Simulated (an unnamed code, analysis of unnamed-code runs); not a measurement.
# The vacancy V_Br (site 2) in Li6MgBr8 (Fm-3m) at charge +1

Aim: the structure, spin and electronic states of V_Br (site 2) in Li6MgBr8 (Fm-3m) with charge +1. The model is a cell of 60 host atoms with 1 Br taken out.

Main program and level: unnamed code; plane-wave PAW DFT, LDA; relaxation and single points of a defect supercell at fixed charge in a uniform background.

**1. Starting point**

The cell holds 59 atoms: 24 Li, 4 Mg and 31 Br. Its edges and angles: a = 10.635 Å, b = 10.635 Å, c = 10.635 Å, α = 90.0°, β = 90.0°, γ = 90.0°. It derives from Li6MgBr8 (space group Fm-3m). Nearest the centre at fractional (0.250, 0.250, 0.750): Li2 at 2.66 Å, Li7 at 2.66 Å, Li13 at 2.66 Å, Li9 at 2.66 Å, Li21 at 2.66 Å, Li17 at 2.66 Å, Br54 at 3.76 Å, Br48 at 3.76 Å. The cell carries charge +1.

Screening for the image-charge correction: ε∞ = 3.52, ε0 = 11.03, from a response run on this crystal (DFPT, PBEsol) at that run's own cell.

The cell's shortest repeat is 10.6 Å.

**2. Geometry, LDA**

Each atom starts 0.08 Å or so off its site in a random direction: a symmetric start keeps its symmetry, and would miss off-centre moves and Jahn–Teller distortions. Forces are taken at the zone centre alone. The cell holds 1 electron fewer than the neutral one, with a uniform background that keeps it neutral on the whole.

Input file qp1.relax_smeared/input.yaml:

```yaml
crystal:
  lattice:
    - [10.63463671, 0.0, 0.0]
    - [0.0, 10.63463671, 0.0]
    - [0.0, 0.0, 10.63463671]
  atoms:
    - { symbol: Li, position: [0.25, 0.0, 0.25] }
    - { symbol: Li, position: [0.25, 0.5, 0.75] }
    - { symbol: Li, position: [0.75, 0.0, 0.75] }
    - { symbol: Li, position: [0.75, 0.5, 0.25] }
    - { symbol: Li, position: [0.0, 0.25, 0.25] }
    - { symbol: Li, position: [0.0, 0.75, 0.75] }
    - { symbol: Li, position: [0.5, 0.25, 0.75] }
    - { symbol: Li, position: [0.5, 0.75, 0.25] }
    - { symbol: Li, position: [0.0, 0.25, 0.75] }
    - { symbol: Li, position: [0.0, 0.75, 0.25] }
    - { symbol: Li, position: [0.5, 0.25, 0.25] }
    - { symbol: Li, position: [0.5, 0.75, 0.75] }
    - { symbol: Li, position: [0.25, 0.0, 0.75] }
    - { symbol: Li, position: [0.25, 0.5, 0.25] }
    - { symbol: Li, position: [0.75, 0.0, 0.25] }
    - { symbol: Li, position: [0.75, 0.5, 0.75] }
    - { symbol: Li, position: [0.25, 0.25, 0.0] }
    - { symbol: Li, position: [0.25, 0.75, 0.5] }
    - { symbol: Li, position: [0.75, 0.25, 0.5] }
    - { symbol: Li, position: [0.75, 0.75, 0.0] }
    - { symbol: Li, position: [0.25, 0.25, 0.5] }
    - { symbol: Li, position: [0.25, 0.75, 0.0] }
    - { symbol: Li, position: [0.75, 0.25, 0.0] }
    - { symbol: Li, position: [0.75, 0.75, 0.5] }
    - { symbol: Mg, position: [0.0, 0.0, 0.0] }
    - { symbol: Mg, position: [0.0, 0.5, 0.5] }
    - { symbol: Mg, position: [0.5, 0.0, 0.5] }
    - { symbol: Mg, position: [0.5, 0.5, 0.0] }
    - { symbol: Br, position: [0.25, 0.25, 0.25] }
    - { symbol: Br, position: [0.25, 0.75, 0.75] }
    - { symbol: Br, position: [0.75, 0.25, 0.75] }
    - { symbol: Br, position: [0.75, 0.75, 0.25] }
    - { symbol: Br, position: [0.25, 0.25, 0.75] }
    - { symbol: Br, position: [0.25, 0.75, 0.25] }
    - { symbol: Br, position: [0.75, 0.25, 0.25] }
    - { symbol: Br, position: [0.75, 0.75, 0.75] }
    - { symbol: Br, position: [0.0, 0.2470069, 0.0] }
    - { symbol: Br, position: [0.0, 0.7470069, 0.5] }
    - { symbol: Br, position: [0.5, 0.2470069, 0.5] }
    - { symbol: Br, position: [0.5, 0.7470069, 0.0] }
    - { symbol: Br, position: [0.2529931, 0.0, 0.5] }
    - { symbol: Br, position: [0.2529931, 0.5, 0.0] }
    - { symbol: Br, position: [0.7529931, 0.0, 0.0] }
    - { symbol: Br, position: [0.7529931, 0.5, 0.5] }
    - { symbol: Br, position: [0.2470069, 0.0, 0.0] }
    - { symbol: Br, position: [0.2470069, 0.5, 0.5] }
    - { symbol: Br, position: [0.7470069, 0.0, 0.5] }
    - { symbol: Br, position: [0.7470069, 0.5, 0.0] }
    - { symbol: Br, position: [0.0, 0.0, 0.7529931] }
    - { symbol: Br, position: [0.0, 0.5, 0.2529931] }
    - { symbol: Br, position: [0.5, 0.0, 0.2529931] }
    - { symbol: Br, position: [0.5, 0.5, 0.7529931] }
    - { symbol: Br, position: [0.0, 0.0, 0.2470069] }
    - { symbol: Br, position: [0.0, 0.5, 0.7470069] }
    - { symbol: Br, position: [0.5, 0.0, 0.7470069] }
    - { symbol: Br, position: [0.5, 0.5, 0.2470069] }
    - { symbol: Br, position: [0.0, 0.2529931, 0.5] }
    - { symbol: Br, position: [0.0, 0.7529931, 0.0] }
    - { symbol: Br, position: [0.5, 0.2529931, 0.0] }
    - { symbol: Br, position: [0.5, 0.7529931, 0.5] }
  supercell: [1, 1, 1]
  defects: [{ vacancy: 32 }]
total_charge: 1
basis:
  ecutwfc: 420
  xc_grid: 2
hamiltonian:
  xc: lda
kpoints:
  mp_grid: { grid: [1, 1, 1] }
scf:
  occupations: { method: fermi_dirac, width: 0.01 }
  max_iter: 60
output:
  forces: true
  charged_corrections: { epsilon: 3.52, static_epsilon: 11.03 }
relax:
  f_tol: 0.01
  max_steps: 80
  random_displacement: { amplitude: 0.08, seed: 7 }
checkpoint:
  write: "../qp1.relax_smeared.run"
  compress: false
  write_wavefunctions: true
  write_every: 100000
```

Launch:

```console
dft run input.yaml --threads 4 --pin off --max-ram 7536MiB --backend cpu --events-out ev --progress --plain --runs-dir out
```

Numbers of over 12 decimals in the logs are rounded to 6 here.

The log of the run:

```text
[... repeated set-up lines and file paths are left out, and long positions are rounded to six places ...]
Engine: dft, aarch64-unknown-linux-gnu
Pseudopotentials: kind: paw
Pseudopotential: Li, paw, valence charge 3, recommended cutoff 420 eV (normal), Li.paw
Pseudopotential: Mg, paw, valence charge 10, recommended cutoff 420 eV (normal), Mg.paw
Pseudopotential: Br, paw, valence charge 7, recommended cutoff 420 eV (normal), Br.paw
Functional definition: SPW92
  exchange = slater_x
  correlation = pw_c
Crystal: 59 atoms, lattice volume = 1202.730 Å³
Basis set: ecut = 420 eV, 23583 PW (Γ), exchange–correlation on 144×144×144 points (8 copies of the dense FFT grid, shifted against one another)
Bands: 223, of which v1, the nominal top of the filled ones, is band 164 counted from 1 (163 counted from 0)
Symmetry: 1 space group operations
k-points: 1
Non-local potential: Li, projectors of the file, l = 0: 3, l = 1: 2, l = 2: 1
Non-local potential: Mg, projectors of the file, l = 0: 3, l = 1: 2, l = 2: 1
Non-local potential: Br, projectors of the file, l = 0: 2, l = 1: 2, l = 2: 2
PAW form: soft (Blöchl's): semilocal exchange-correlation on the pseudo side does not see the compensation charge
PAW frozen core: Mg, regenerated for the run's functional, and the local potential with it (the file was generated under x = pbe(κ = 0.804, μ = 0.219515), c = pbe(β = 0.066725))
PAW frozen core: Br, regenerated for the run's functional, and the local potential with it (the file was generated under x = pbe(κ = 0.804, μ = 0.219515), c = pbe(β = 0.066725))
PAW one-centre angular grid: Li, 110 points (default); XC on 64 Gauss nodes
PAW one-centre angular grid: Mg, 110 points (default); XC on 64 Gauss nodes
PAW one-centre angular grid: Br, 110 points (default); XC on 64 Gauss nodes
Initial density: superposition of atomic densities (neutral atoms scaled as one to the charged cell's electrons: chi_scale 0, normalization atom), corrected by the library's trained network
Initial wavefunctions: pseudopotential atomic-orbital guess
Functional: x = slater, c = lda
SCF iter   1: F=—  HF=-96050.546398 eV  |F-HF|=—  |Δ(HF+E_count)|=         —  Δρ=4.63e-3  dr2=3.40e-1  ethr=1.77e-3  ⟨swp⟩=9.0  Hψ=1111  notcnv=0  defer=45
preconditioner: auto → Resta (q_TF=auto, 2.197 Å⁻¹)  ε∞=3.0  [insulator: Δε(μ)=3.247 eV  Ē_g=11.865 eV  σ=0.010 eV  W_gap=1.00  n_scr=202 (ndim 8)  ℏωp=16.9 eV  f_vac=0.013  D(μ)=0.00/eV (n_scr^D=0)  ε∞_Penn≈3.0]
SCF iter   2: F=—  HF=-96050.394788 eV  |F-HF|=—  |Δ(HF+E_count)|=   1.52e-1  Δρ=2.33e-3  dr2=8.89e-2  ethr=1.04e-4  ⟨swp⟩=3.0  Hψ=428  notcnv=0  defer=53
SCF iter   3: F=—  HF=-96050.359387 eV  |F-HF|=—  |Δ(HF+E_count)|=   3.54e-2  Δρ=5.11e-4  dr2=7.10e-3  ethr=2.71e-5  ⟨swp⟩=3.0  Hψ=341  notcnv=0  defer=53
SCF iter   4: F=—  HF=-96050.360088 eV  |F-HF|=—  |Δ(HF+E_count)|=   7.00e-4  Δρ=1.54e-4  dr2=9.31e-4  ethr=2.16e-6  ⟨swp⟩=2.0  Hψ=266  notcnv=0  defer=53
SCF iter   5: F=—  HF=-96050.361344 eV  |F-HF|=—  |Δ(HF+E_count)|=   1.26e-3  Δρ=5.33e-5  dr2=1.05e-4  ethr=2.84e-7  ⟨swp⟩=2.0  Hψ=317  notcnv=0  defer=53
SCF iter   6: F=—  HF=-96050.361398 eV  |F-HF|=—  |Δ(HF+E_count)|=   5.44e-5  Δρ=1.64e-5  dr2=6.58e-6  ethr=3.19e-8  ⟨swp⟩=2.0  Hψ=307  notcnv=0  defer=53
SCF iter   7: F=-96050.361400 eV  HF=-96050.361401 eV  |F-HF|=1.11e-7  |Δ(HF+E_count)|=   2.15e-6  Δρ=3.19e-6  dr2=1.93e-7  ethr=7.62e-10  ⟨swp⟩=5.0  Hψ=649  notcnv=0
SCF 1 converged in 7 iterations: F = -96050.361400 eV  dr2 = 1.93e-7
  greatest PAW one-centre occupation: 1.000 electrons in one spin orbital (limit 2), on the Mg atom at site 27 (counted from 0), in its partial waves of l = 0
relax step   1: F+E_penalty+E_count = -96050.36140050 eV  Δ(F+E_penalty+E_count) = +0.000e0 eV  max|allowed force component| = 6.967e-1 eV/Å  Δτ_max = 0.0000 Å  (7 SCF iters, dr2 threshold 2.50e-6 eV, accepted)
[... the SCF cycles and remarks between the steps are left out from here to the last step ...]
relax step   2: F+E_penalty+E_count = -96051.37543347 eV  Δ(F+E_penalty+E_count) = -1.014e0 eV  max|allowed force component| = 2.506e-1 eV/Å  Δτ_max = 0.1950 Å  (6 SCF iters, dr2 threshold 3.03e-5 eV, accepted)
relax step   3: F+E_penalty+E_count = -96051.50160879 eV  Δ(F+E_penalty+E_count) = -1.262e-1 eV  max|allowed force component| = 1.354e-2 eV/Å  Δτ_max = 0.0933 Å  (5 SCF iters, dr2 threshold 3.93e-6 eV, accepted)
SCF iter   1: F=—  HF=-96051.502553 eV  |F-HF|=—  |Δ(HF+E_count)|=         —  Δρ=5.59e-4  dr2=2.78e-3  ethr=7.38e-6  ⟨swp⟩=6.0  Hψ=720  notcnv=0  defer=53
SCF iter   2: F=—  HF=-96051.501898 eV  |F-HF|=—  |Δ(HF+E_count)|=   6.55e-4  Δρ=2.80e-4  dr2=6.42e-4  ethr=8.47e-7  ⟨swp⟩=3.0  Hψ=394  notcnv=0  defer=53
SCF iter   3: F=—  HF=-96051.501748 eV  |F-HF|=—  |Δ(HF+E_count)|=   1.50e-4  Δρ=2.44e-5  dr2=7.86e-6  ethr=1.96e-7  ⟨swp⟩=2.0  Hψ=333  notcnv=0  defer=53
SCF iter   4: F=—  HF=-96051.502619 eV  |F-HF|=—  |Δ(HF+E_count)|=   8.72e-4  Δρ=6.82e-6  dr2=5.22e-7  ethr=2.40e-9  ⟨swp⟩=2.0  Hψ=297  notcnv=0  defer=53
SCF iter   5: F=-96051.502620 eV  HF=-96051.502620 eV  |F-HF|=7.70e-9  |Δ(HF+E_count)|=   3.80e-8  Δρ=1.14e-6  dr2=2.77e-8  ethr=3.05e-11  ⟨swp⟩=5.0  Hψ=681  notcnv=0
SCF 4 converged in 5 iterations: F = -96051.502620 eV  dr2 = 2.77e-8
relax step   4: F+E_penalty+E_count = -96051.50261950 eV  Δ(F+E_penalty+E_count) = -1.011e-3 eV  max|allowed force component| = 1.254e-3 eV/Å  Δτ_max = 0.0095 Å  (5 SCF iters, accepted)
NSCF: frozen V_eff on 1 k-points
the band table was solved once a step of the walk had ended and its energy, with any forces and stress, was formed, with the checks that follow a solve (1164 applications of the Hamiltonian). They found nothing against the state; [...]
SCF converged after 5 iterations
Free energy (F): -96051.502620 eV
Harris-Foulkes:  -96051.502620 eV  (|F-HF|=7.70e-9)
Internal energy: -96051.502620 eV  (E = F + TS)
E sigma→0 (E₀):  -96051.502620 eV
Fermi energy:    4.693578 eV
--- Per-component energies (eV) ---
  E_band       = -3900.366224
  E_kinetic    = 5017.922891
  E_local      = -16945.085935  (includes V_loc(G=0)·N_el)
  E_nonlocal   = 1822.154997
  E_hartree    = 5370.844858
  E_xc         = -8497.581431
  E_vxc        = -3769.356045  (∫ρ·V_xc dr)
  E_paw        = -68510.867617  (= ΣΔE_a)
  E_vpaw       = -767.694329  (= ΣTr[D̂ρ^β])
  E_aug_tail   = 0.000296  (compensation charges beyond the density's cutoff)
  E_ewald      = -14315.894445
  E_core_change = 7.003768  (= ΣΔE_core)
  E_smearing   = -0.000000  (= −TS)
  E_closure    = 0.000000  (closes the sum)
  E_deformation_potential = 11.191656  (in the stress; not in F)
  Σ components = -96051.502620   (vs F -96051.502620, Δ=0.00e0)
--- Forces (eV/Å), atoms counted from 1 ---
  atom   1  Li    -0.00007433     0.00003337     0.00060636
  atom   2  Li    -0.00012570    -0.00031110     0.00006741
  [... 4 atoms left out ...]
  atom   7  Li    -0.00013642    -0.00005415    -0.00024582
  [... 1 atom left out ...]
  atom   9  Li     0.00072571    -0.00072104    -0.00073755
  [... 3 atoms left out ...]
  atom  13  Li     0.00046550    -0.00003112     0.00028440
  [... 3 atoms left out ...]
  atom  17  Li    -0.00061160     0.00051738    -0.00038840
  [... 3 atoms left out ...]
  atom  21  Li     0.00008937     0.00089537     0.00064431
  [... 14 atoms left out ...]
  atom  36  Br     0.00058820     0.00039974    -0.00084178
  [... 3 atoms left out ...]
  atom  40  Br     0.00005093     0.00055904     0.00023667
  [... 7 atoms left out ...]
  atom  48  Br     0.00035205     0.00030187    -0.00056209
  [... 5 atoms left out ...]
  atom  54  Br    -0.00062340     0.00075708    -0.00010424
  [... 5 atoms left out ...]
  max |Σ_I F_I| component: 1.11e-5 eV/Å
--- Charged-cell corrections in eV (Makov–Payne, q = +1.000 e, ε = 11.030) ---
  F (periodic)     = -96051.502620  (uncorrected; the corrections below are reported, never added to it)
  E_corr1          = +0.174152  (monopole, q²α_M/2εL)
  F Makov-Payne    = -96051.328467  (F + E_corr1; no measured alignment; for a localised charge, not one spread in a band: unchecked)
  no potential alignment in this run, which stands beside a crystal: run the host's input off dft write-host-input, and read the two finished runs by dft place-levels (neither reads a slab, a wire or a sheet, whose cell leaves a vacuum)
--- Band table (eV) ---
  k-point 0: bands = ["-70.6829", "-70.6827", "-70.6827", "-70.6825", [... 215 left out ...] "11.1502", "11.1731", "11.1732", "11.3065"]
--- Relaxed structure (4 steps of the walk, 4 accepted, 0 SCFs on fresh bases) ---
  F+E_penalty+E_count = -96051.50261950 eV   max|allowed force component| = 1.254e-3 eV/Å
  atoms:
    - { symbol: Li, position: [0.250631, -0.003611, 0.249557] }
    - { symbol: Li, position: [0.250596, 0.519654, 0.749688] }
    [... 4 atoms left out ...]
    - { symbol: Li, position: [0.521320, 0.248919, 0.749736] }
    [... 1 atom left out ...]
    - { symbol: Li, position: [-0.020135, 0.249096, 0.749755] }
    [... 3 atoms left out ...]
    - { symbol: Li, position: [0.250532, -0.021771, 0.749599] }
    [... 3 atoms left out ...]
    - { symbol: Li, position: [0.250738, 0.248850, 0.020412] }
    [... 3 atoms left out ...]
    - { symbol: Li, position: [0.250587, 0.248818, 0.478958] }
    [... 14 atoms left out ...]
    - { symbol: Br, position: [0.005803, 0.247278, -0.005468] }
    [... 3 atoms left out ...]
    - { symbol: Br, position: [0.252291, 0.004038, 0.504803] }
    [... 7 atoms left out ...]
    - { symbol: Br, position: [0.005754, 0.004183, 0.751359] }
    [... 5 atoms left out ...]
    - { symbol: Br, position: [0.495431, 0.004071, 0.747972] }
    [... 5 atoms left out ...]
```

Elapsed: 20 s, on 4 threads of Arm Neoverse V2, shared host; peak memory 1 GiB; 72 s of CPU time.

Relaxation path:

| step | energy less that of the first step (eV) | largest force component (eV/Å) |
| --- | --- | --- |
| 1 | 0.0000 | 0.6967 |
| 2 | -1.0140 | 0.2506 |
| 3 | -1.1402 | 0.0135 |
| 4 | -1.1412 | 0.0013 |

The atoms that moved most (Å, from the sites as typed, ahead of the random displacement, the mean shift of all atoms taken out):

| atom | dx | dy | dz | length |
| --- | --- | --- | --- | --- |
| Li17 | 0.001 | -0.001 | 0.221 | 0.221 |
| Li9 | -0.221 | 0.001 | 0.001 | 0.221 |
| Li13 | -0.001 | -0.220 | -0.001 | 0.220 |
| Li7 | 0.220 | 0.000 | 0.001 | 0.220 |
| Li2 | 0.000 | 0.220 | 0.000 | 0.220 |
| Li21 | 0.000 | -0.001 | -0.220 | 0.220 |
| Br38 | -0.055 | 0.013 | 0.056 | 0.080 |
| Br41 | -0.014 | -0.056 | -0.055 | 0.080 |

The largest force component ends at 0.0013 eV/Å, within the tolerance of 0.01 eV/Å. The energy fell by 1.14 eV, counted from the randomly displaced start.

Neighbours of the ideal centre at the end:

| atom | distance (Å) |
| --- | --- |
| Li2 | 2.868 |
| Li9 | 2.873 |
| Li17 | 2.876 |
| Li21 | 2.882 |
| Li7 | 2.885 |
| Li13 | 2.890 |
| Br53 | 3.671 |
| Br41 | 3.671 |
| Br36 | 3.675 |
| Br45 | 3.677 |
| Br51 | 3.679 |
| Br56 | 3.680 |
| Br48 | 3.685 |
| Br58 | 3.685 |
| Br44 | 3.688 |
| Br38 | 3.689 |

(Continued in part 2 of 2.)

[Logs are printed without paths, hosts, clocks, repeated set-up lines and the standing remarks that a program may print on its own settings, such as how far it seeks lower states.]

[Hosts, paths, dates, database ids (printed as entryN), source tags and the programs' standing remarks are cut or masked in the printed files.]

[A defect's name tells the site on which it was built; relaxed atoms can leave that site.]

[For some hosts the program warned that the k-mesh of the response run may be too coarse for force constants and the static dielectric constant; such warnings are not shown here.]
